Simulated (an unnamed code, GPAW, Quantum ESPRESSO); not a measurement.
# The (210) face of bcc Be (24-atom slab): surface electronic structure, part 4 of 7

Wanted: the bands by layer, the work function or ionisation potential, and valence spectra of the (210) face of bcc Be (24-atom slab).

unnamed code, Quantum ESPRESSO 7.5 and GPAW 26.7.0; DFT, LDA, plane-wave PAW, default files, scalar-relativistic (the session's first sound run).

So far, work function, upper face (eV): step 3 (relaxing the atoms, LDA) 4.78; step 4 (bands by layer, LDA) 4.75; step 6 (Quantum ESPRESSO: planar potential) 4.75.

This is not the structure that Be takes at ambient pressure and room temperature (hexagonal, No. 194); it is a model or a phase of other conditions.

## (7) Projected DOS and spectra

Level of this step: DFT, LDA, plane waves, ultrasoft GBRV pseudopotentials, scalar-relativistic (Quantum ESPRESSO).

projwfc.x splits the states by atom and shell, which the spectra need, since each shell has its own cross section.

The input, projwfc.in:

```
&projwfc
  prefix = 'pes'
  outdir = './tmp'
  filpdos = 'pes'
  ngauss = 0
  degauss = 0.01102
  DeltaE = 0.05
  Emin = -27.9
  Emax = 14.1
/
```

Command:

```sh
$ OMP_NUM_THREADS=1 mpirun -n 4 projwfc.x -in projwfc.in > projwfc.out
```

What it wrote:

```text
[banner, memory and clock lines left out]
Program PROJWFC v.7.5 starts

          URL

     ./tmp/pes.save/

     IMPORTANT: XC functional enforced from input :
     Exchange-correlation= PZ
                           (   1   1   0   0   0   0   0)
     Any further DFT definition will be discarded
     Please, verify this is what you really want

     negative rho (up, down):  1.846E-04 0.000E+00

     Gaussian broadening (read from input): ngauss,degauss=   0    0.011020

     Calling projwave ....
     one sub-group per band group will be used

     linear algebra parallelized on   4 procs

  Problem Sizes
  natomwfc =          120
  nx       =           60
  nbnd     =           66
  nkstot   =           40
  npwx     =         2778
  nkb      =          336

     Atomic states used for projection
     (read from pseudopotential files):

     state #   1: atom   1 (Be ), wfc  1 (l=0 m= 1)
     state #   2: atom   1 (Be ), wfc  2 (l=0 m= 1)
     state #   3: atom   1 (Be ), wfc  3 (l=1 m= 1)
     state #   4: atom   1 (Be ), wfc  3 (l=1 m= 2)
     state #   5: atom   1 (Be ), wfc  3 (l=1 m= 3)
     state #   6: atom   2 (Be ), wfc  1 (l=0 m= 1)
     state #   7: atom   2 (Be ), wfc  2 (l=0 m= 1)
     state #   8: atom   2 (Be ), wfc  3 (l=1 m= 1)
     state #   9: atom   2 (Be ), wfc  3 (l=1 m= 2)
     state #  10: atom   2 (Be ), wfc  3 (l=1 m= 3)
     state #  11: atom   3 (Be ), wfc  1 (l=0 m= 1)
     state #  12: atom   3 (Be ), wfc  2 (l=0 m= 1)
     state #  13: atom   3 (Be ), wfc  3 (l=1 m= 1)
     state #  14: atom   3 (Be ), wfc  3 (l=1 m= 2)
     state #  15: atom   3 (Be ), wfc  3 (l=1 m= 3)
     state #  16: atom   4 (Be ), wfc  1 (l=0 m= 1)
[...]
state # 113: atom  23 (Be ), wfc  3 (l=1 m= 1)
     state # 114: atom  23 (Be ), wfc  3 (l=1 m= 2)
     state # 115: atom  23 (Be ), wfc  3 (l=1 m= 3)
     state # 116: atom  24 (Be ), wfc  1 (l=0 m= 1)
     state # 117: atom  24 (Be ), wfc  2 (l=0 m= 1)
     state # 118: atom  24 (Be ), wfc  3 (l=1 m= 1)
     state # 119: atom  24 (Be ), wfc  3 (l=1 m= 2)
     state # 120: atom  24 (Be ), wfc  3 (l=1 m= 3)

 k =   0.0000000000  0.0000000000  0.0000000000
==== e(   1) =   -96.78187 eV ====
     psi = 0.438*[#  61]+0.436*[#  56]+0.027*[#  51]+0.027*[#  66]+0.007*[#  43]
          +0.007*[#  78]+0.006*[#  46]+0.006*[#  48]+0.006*[#  71]+0.006*[#  73]
          +0.003*[#  41]+0.003*[#  76]+0.002*[#  38]+0.002*[#  83]+0.002*[#  53]
          +0.002*[#  68]+0.002*[#  47]+0.002*[#  72]+0.001*[#  42]+0.001*[#  52]
          +0.001*[#  60]+0.001*[#  65]+0.001*[#  67]+0.001*[#  77]
    |psi|^2 = 1.000
==== e(   2) =   -96.76807 eV ====
     psi = 0.462*[#  56]+0.460*[#  61]+0.015*[#  51]+0.015*[#  66]+0.005*[#  55]
          +0.005*[#  70]+0.004*[#  57]+0.004*[#  62]+0.004*[#  60]+0.004*[#  65]
          +0.003*[#  41]+0.003*[#  76]+0.002*[#  48]+0.002*[#  73]+0.002*[#  46]
          +0.002*[#  71]+0.001*[#  43]+0.001*[#  45]+0.001*[#  78]+0.001*[#  80]

    |psi|^2 = 1.000
==== e(   3) =   -96.75032 eV ====
     psi = 0.440*[#  51]+0.438*[#  66]+0.032*[#  56]+0.032*[#  61]+0.006*[#  60]
          +0.006*[#  65]+0.005*[#  46]+0.005*[#  71]+0.005*[#  50]+0.005*[#  75]
          +0.003*[#  38]+0.003*[#  83]+0.002*[#  53]+0.002*[#  57]+0.002*[#  68]
          +0.002*[#  62]+0.001*[#  55]+0.001*[#  70]
    |psi|^2 = 1.000
==== e(   4) =   -96.73907 eV ====
     psi = 0.452*[#  66]+0.450*[#  51]+0.017*[#  46]+0.017*[#  71]+0.014*[#  56]
          +0.014*[#  61]+0.004*[#  53]+0.004*[#  68]+0.004*[#  52]+0.004*[#  67]
          +0.002*[#  38]+0.002*[#  58]+0.002*[#  63]+0.002*[#  83]+0.002*[#  50]
          +0.002*[#  75]
    |psi|^2 = 1.000
==== e(   5) =   -96.70739 eV ====
     psi = 0.303*[#  71]+0.297*[#  46]+0.159*[#  76]+0.156*[#  41]+0.014*[#  66]
          +0.014*[#  51]+0.009*[#  58]+0.009*[#  63]+0.002*[#  28]+0.002*[#  93]
          +0.002*[#  33]+0.002*[#  88]+0.002*[#  45]+0.002*[#  80]+0.002*[#  55]
          +0.002*[#  70]+0.001*[#  53]+0.001*[#  68]+0.001*[#  60]+0.001*[#  65]
          +0.001*[#  50]+0.001*[#  75]
    |psi|^2 = 1.000
==== e(   6) =   -96.70638 eV ====
     psi = 0.328*[#  46]+0.322*[#  71]+0.143*[#  41]+0.141*[#  76]+0.007*[#  56]
          +0.007*[#  61]+0.007*[#  51]+0.007*[#  66]+0.002*[#  28]+0.003*[#  33]
          +0.002*[#  88]+0.002*[#  93]+0.002*[#  57]+0.002*[#  62]+0.002*[#  45]
          +0.002*[#  80]+0.001*[#  50]+0.001*[#  52]+0.001*[#  67]+0.001*[#  75]

    |psi|^2 = 1.000
==== e(   7) =   -96.69424 eV ====
     psi = 0.342*[#  76]+0.324*[#  41]+0.150*[#  71]+0.141*[#  46]+0.003*[#  58]
[...]
+0.002*[#  75]+0.001*[#  28]+0.001*[#  70]+0.001*[#  93]
    |psi|^2 = 1.000
==== e(   8) =   -96.69347 eV ====
     psi = 0.325*[#  41]+0.307*[#  76]+0.161*[#  46]+0.153*[#  71]+0.006*[#  56]
[...]
+0.001*[#  28]+0.001*[#  45]+0.001*[#  80]
    |psi|^2 = 1.000
==== e(   9) =   -96.58105 eV ====
     psi = 0.632*[#  36]+0.245*[#  81]+0.053*[#  31]+0.021*[#  86]+0.004*[#  23]
[...]
+0.001*[#  68]+0.001*[#  22]+0.001*[#  80]
    |psi|^2 = 1.000
==== e(  10) =   -96.58098 eV ====
     psi = 0.630*[#  81]+0.244*[#  36]+0.053*[#  86]+0.021*[#  31]+0.006*[#  68]
[...]
+0.001*[#  45]+0.001*[#  66]+0.001*[#  77]+0.001*[#  97]
    |psi|^2 = 1.000
==== e(  11) =   -96.55444 eV ====
     psi = 0.798*[#  31]+0.081*[#  86]+0.070*[#  36]+0.007*[#  81]+0.005*[#  30]
[...]
+0.001*[#  47]+0.001*[#  27]
    |psi|^2 = 1.000
==== e(  12) =   -96.55444 eV ====
     psi = 0.798*[#  86]+0.081*[#  31]+0.070*[#  81]+0.007*[#  36]+0.005*[#  95]
[...]
+0.001*[# 102]+0.001*[# 105]
    |psi|^2 = 1.000
==== e(  13) =   -96.40577 eV ====
     psi = 0.945*[#   1]+0.009*[#  18]+0.008*[# 116]+0.007*[#  10]+0.007*[#  21]
          +0.005*[#  11]+0.003*[#   7]+0.003*[#  17]+0.002*[#  23]
    |psi|^2 = 1.000
==== e(  14) =   -96.40573 eV ====
     psi = 0.945*[# 116]+0.009*[# 103]+0.008*[#   1]+0.007*[# 115]+0.007*[#  96]
          +0.005*[# 106]+0.003*[# 112]+0.003*[# 102]+0.002*[#  98]
    |psi|^2 = 1.000
==== e(  15) =   -96.38945 eV ====
     psi = 0.202*[#  96]+0.192*[# 106]+0.183*[#  21]+0.174*[#  11]+0.100*[#  91]
[...]
|psi|^2 = 1.000
==== e(  16) =   -96.38937 eV ====
     psi = 0.204*[#  21]+0.191*[#  11]+0.184*[#  96]+0.173*[# 106]+0.099*[#  26]
[...]
+0.001*[# 115]
    |psi|^2 = 1.000
[...]
+0.001*[#  93]
[...]
+0.001*[#  28]
[...]
+0.003*[#  78]+0.003*[#  97]+0.002*[# 107]+0.001*[#  86]
[...]
+0.003*[#  43]+0.003*[#  22]+0.002*[#  12]+0.001*[#  31]
[...]
+0.002*[#  32]+0.001*[#  38]
[...]
+0.002*[#  97]+0.001*[#  83]
[...]
+0.001*[#  98]+0.001*[#  13]
[...]
+0.001*[#  23]+0.001*[#  97]+0.001*[# 108]
[...]
+0.002*[#  86]+0.001*[#  26]+0.001*[#  91]
[...]
+0.002*[#  71]+0.001*[#  28]+0.001*[#  93]
[...]
+0.001*[#  46]+0.001*[#  71]
[...]
+0.001*[#  62]+0.001*[#  81]+0.001*[#  10]+0.001*[# 115]
[...]
+0.001*[# 115]+0.001*[#  48]+0.001*[#  73]
[...]
+0.001*[#  31]+0.001*[#  60]+0.001*[#  65]+0.001*[#  86]
[...]
+0.001*[#  33]+0.001*[#  88]
[...]
+0.001*[#   5]+0.001*[#  51]+0.001*[#  66]+0.001*[# 120]
[...]
+0.001*[#  76]+0.001*[#  90]
[...]
+0.001*[# 116]
[...]
+0.001*[#  42]+0.001*[#  77]
[...]
+0.002*[#  95]+0.002*[# 113]+0.001*[#  13]+0.001*[# 108]
[...]
+0.002*[# 115]+0.001*[#  38]+0.001*[#  83]
[...]
+0.002*[#  52]+0.002*[#  67]
[...]
+0.001*[#  48]+0.001*[#  73]
[...]
+0.001*[#  78]+0.001*[#  37]+0.001*[#  82]
[...]
+0.001*[#  73]+0.001*[# 113]
[...]
+0.001*[# 102]+0.001*[#  33]+0.001*[#  88]
[...]
+0.002*[#  28]+0.002*[#  93]+0.001*[#   7]+0.001*[# 112]
[...]
+0.001*[# 112]
[...]
+0.001*[#  77]
[...]
+0.001*[#  83]+0.001*[# 102]
[...]
+0.001*[#  63]+0.001*[# 120]
[...]
+0.001*[# 107]+0.001*[# 118]
[...]
+0.002*[# 113]+0.002*[#  40]+0.002*[#  85]
[...]
+0.003*[#   9]+0.003*[# 114]+0.002*[#   4]+0.002*[# 119]
[...]
+0.002*[#  40]+0.002*[#  85]+0.001*[#  45]+0.001*[#  80]
[...]
+0.001*[#  10]
[...]
+0.001*[#  82]+0.001*[# 117]+0.001*[#  48]+0.001*[#  73]
[...]
+0.009*[#   4]+0.009*[# 119]+0.001*[#  59]+0.001*[#  64]
[...]
+0.001*[#  98]
[...]
+0.002*[#  77]
[...]
k =   0.0000000000  0.0559016994  0.0000000000
[...]
+0.001*[#  77]
[...]
+0.002*[#  68]+0.001*[#  55]+0.001*[#  70]
[...]
+0.002*[#  75]
[...]
+0.002*[#  75]+0.001*[#  28]+0.001*[#  93]
[...]
+0.001*[#  42]+0.001*[#  52]+0.001*[# 103]
[...]
+0.001*[#  82]+0.001*[#  46]+0.001*[#  71]
[...]
+0.001*[#  37]+0.001*[#  71]+0.001*[#  46]
[...]
+0.001*[#  22]+0.001*[#  32]+0.001*[#  38]
[...]
+0.001*[#  97]+0.001*[# 107]+0.001*[#  83]
[...]
+0.001*[#  22]
[...]
+0.001*[# 108]
[...]
+0.001*[#  65]+0.001*[#  35]+0.001*[#  90]
[...]
+0.001*[#  46]+0.001*[#  71]+0.001*[# 101]
[...]
+0.001*[#  97]
[...]
+0.001*[#  86]
[...]
+0.001*[#  76]+0.001*[#  11]+0.001*[# 106]
[...]
+0.001*[#  22]+0.001*[#  97]+0.001*[# 106]+0.001*[# 116]
[...]
+0.001*[#  22]+0.001*[#  97]+0.001*[#  40]+0.001*[#  85]
[...]
+0.001*[#  50]+0.001*[#  75]+0.001*[#  80]
[...]
+0.001*[#  77]+0.001*[#  82]+0.001*[#  87]+0.001*[#  95]
[...]
+0.002*[#  42]+0.002*[#  77]+0.002*[#  37]+0.002*[#  82]
[...]
+0.002*[#  12]+0.002*[# 107]+0.002*[#   3]+0.002*[# 118]
[...]
+0.002*[# 11
[... cut ...]
psi|^2 = 0.994
[...]
+0.001*[#  97]+0.001*[#  77]+0.001*[#  37]+0.001*[#  67]
[...]
+0.002*[#   7]+0.001*[#  24]
[...]
+0.002*[# 112]+0.001*[#  99]
[...]
+0.005*[#   3]+0.002*[#  29]+0.002*[#   9]+0.001*[# 109]
[...]
+0.005*[# 118]+0.002*[#  94]+0.002*[# 114]+0.001*[#  14]
[...]
+0.001*[#  99]+0.001*[# 119]
[...]
+0.001*[#  60]+0.001*[#  24]
[...]
+0.001*[#  44]+0.001*[#  34]
[...]
+0.001*[#  79]+0.001*[#  19]+0.001*[#  89]
[...]
+0.002*[#  69]+0.001*[#  59]
[...]
+0.002*[#  54]+0.001*[#  64]+0.001*[#  92]
[...]
+0.001*[#  84]+0.001*[# 103]
[...]
+0.001*[#  49]+0.001*[#  77]
[...]
+0.008*[#  15]+0.007*[#   5]+0.007*[# 119]+0.007*[# 114]+0.007*[#   8]
          +0.007*[#  39]+0.006*[# 108]+0.006*[#  29]+0.005*[#  75]+0.004*[#  38]
          +0.005*[#  90]+0.005*[# 100]+0.004*[#  93]+0.004*[#  27]+0.004*[#  70]
          +0.004*[#  80]+0.004*[#  97]+0.003*[#  19]+0.003*[#  42]+0.003*[#  12]
          +0.003*[#  30]+0.003*[# 103]+0.003*[#  17]+0.003*[#  48]+0.003*[# 109]
          +0.003*[#  49]+0.003*[#  78]+0.002*[#  20]+0.002*[#  40]+0.002*[#  57]
          +0.002*[#  67]+0.002*[# 115]+0.002*[# 110]+0.002*[#   4]+0.002*[# 120]
          +0.002*[#  84]+0.001*[#  94]+0.001*[#  50]+0.001*[#  28]+0.001*[#  59]
[...]
k =  -0.5000000000  0.1677050983  0.0000000000
[...]
psi = 0.981*[#  61]+0.006*[#  62]+0.003*[#  49]+0.003*[#  79]+0.003*[#  59]
          +0.003*[#  69]
    |psi|^2 = 1.000
==== e(   2) =   -96.77011 eV ====
     psi = 0.981*[#  56]+0.006*[#  57]+0.003*[#  44]+0.003*[#  74]+0.003*[#  54]
          +0.003*[#  64]
    |psi|^2 = 1.000
==== e(   3) =   -96.74258 eV ====
     psi = 0.981*[#  51]+0.006*[#  52]+0.003*[#  39]+0.003*[#  59]+0.003*[#  69]
          +0.002*[#  49]
    |psi|^2 = 1.000
==== e(   4) =   -96.74256 eV ====
     psi = 0.981*[#  66]+0.006*[#  67]+0.003*[#  84]+0.003*[#  54]+0.003*[#  64]
          +0.002*[#  74]
    |psi|^2 = 1.000
==== e(   5) =   -96.70151 eV ====
     psi = 0.981*[#  46]+0.006*[#  47]+0.003*[#  34]+0.003*[#  64]+0.003*[#  44]
          +0.003*[#  54]
    |psi|^2 = 1.000
==== e(   6) =   -96.70151 eV ====
     psi = 0.981*[#  71]+0.006*[#  72]+0.003*[#  89]+0.003*[#  59]+0.003*[#  69]
          +0.003*[#  79]
    |psi|^2 = 1.000
==== e(   7) =   -96.69577 eV ====
     psi = 0.981*[#  76]+0.006*[#  77]+0.003*[#  94]+0.003*[#  64]+0.003*[#  74]
          +0.002*[#  84]
    |psi|^2 = 1.000
==== e(   8) =   -96.69573 eV ====
     psi = 0.981*[#  41]+0.006*[#  42]+0.003*[#  29]+0.003*[#  59]+0.002*[#  39]
          +0.003*[#  49]
    |psi|^2 = 1.000
==== e(   9) =   -96.57685 eV ====
     psi = 0.981*[#  36]+0.006*[#  37]+0.003*[
```

Numbers from this step:

```yaml
share_of_occupied_states_in_no_projected_shell: 0.0045 of the occupied states in the window
dos_at_the_fermi_level: 2.022 states/eV/cell
```

Maxima picked by a test of local sharpness, so broad peaks and shoulders can be missing; peaks within 0.45 eV of a curve's cut are left out. Valence peaks, by row:

```tsv
photon energy (eV)	binding energy (eV)	height (% of the maximum within 13 eV)	main shell	its share (%)
21.2	4.804	100	Be 2p	76.16
21.2	3.954	99.92	Be 2p	80.45
21.2	3.354	92.21	Be 2p	82.76
21.2	2.604	98.61	Be 2p	83.54
21.2	1.754	96.42	Be 2p	83.29
21.2	0.6539	68.69	Be 2p	85.84
100	8.804	74.75	Be 2s	87.65
100	7.654	86.78	Be 2s	85.26
100	6.504	94.91	Be 2s	82.83
100	5.804	100	Be 2s	80.48
100	5.054	99.96	Be 2s	77.13
100	3.304	78.15	Be 2s	65.18
100	2.554	84.36	Be 2s	63.5
100	1.754	88.24	Be 2s	63.2
100	0.6539	56.99	Be 2s	59.78
1487	8.854	92.33	Be 2s	99.4
1487	7.704	98.07	Be 2s	99.24
1487	6.604	99.6	Be 2s	99.06
1487	5.854	100	Be 2s	98.87
1487	2.554	55.8	Be 2s	97.43
1487	1.804	53.47	Be 2s	97.49
1487	0.6539	32.24	Be 2s	96.85
2984	8.854	93.2	Be 2s	99.69
2984	7.704	98.59	Be 2s	99.61
2984	6.604	99.83	Be 2s	99.52
2984	5.854	100	Be 2s	99.42
2984	2.554	54.72	Be 2s	98.68
2984	1.804	52.13	Be 2s	98.71
2984	0.6539	31.31	Be 2s	98.37
9252	8.854	93.81	Be 2s	99.91
9252	7.704	98.96	Be 2s	99.88
9252	6.654	100	Be 2s	99.86
9252	5.854	100	Be 2s	99.83
9252	2.554	53.96	Be 2s	99.6
9252	1.804	51.2	Be 2s	99.61
9252	0.6539	30.66	Be 2s	99.5
```

Spectra as before, but with a recipe of its own (widths, and in some runs the light), which changes peak heights and what is resolved: Gaussian 0.15 eV, Lorentzian 0.1 eV plus 0.05 times the binding energy, linear light, analyser at 0°, emission 60° from the normal, Fermi edge at 20 K; some photon energies differ too.

[end of part 4 of 7]

[Logs are printed without paths, hosts, clocks, repeated set-up lines and the standing remarks that a program may print on its own settings, such as how far it seeks lower states.]

[Hosts, paths, dates, database ids (printed as entryN), source tags and the programs' standing remarks are cut or masked in the printed files.]

[Maps of the electrostatic potential energy from the unnamed code leave out the sawtooth potential of an applied field or a dipole correction, so their vacuum need not be flat; work functions include it.]
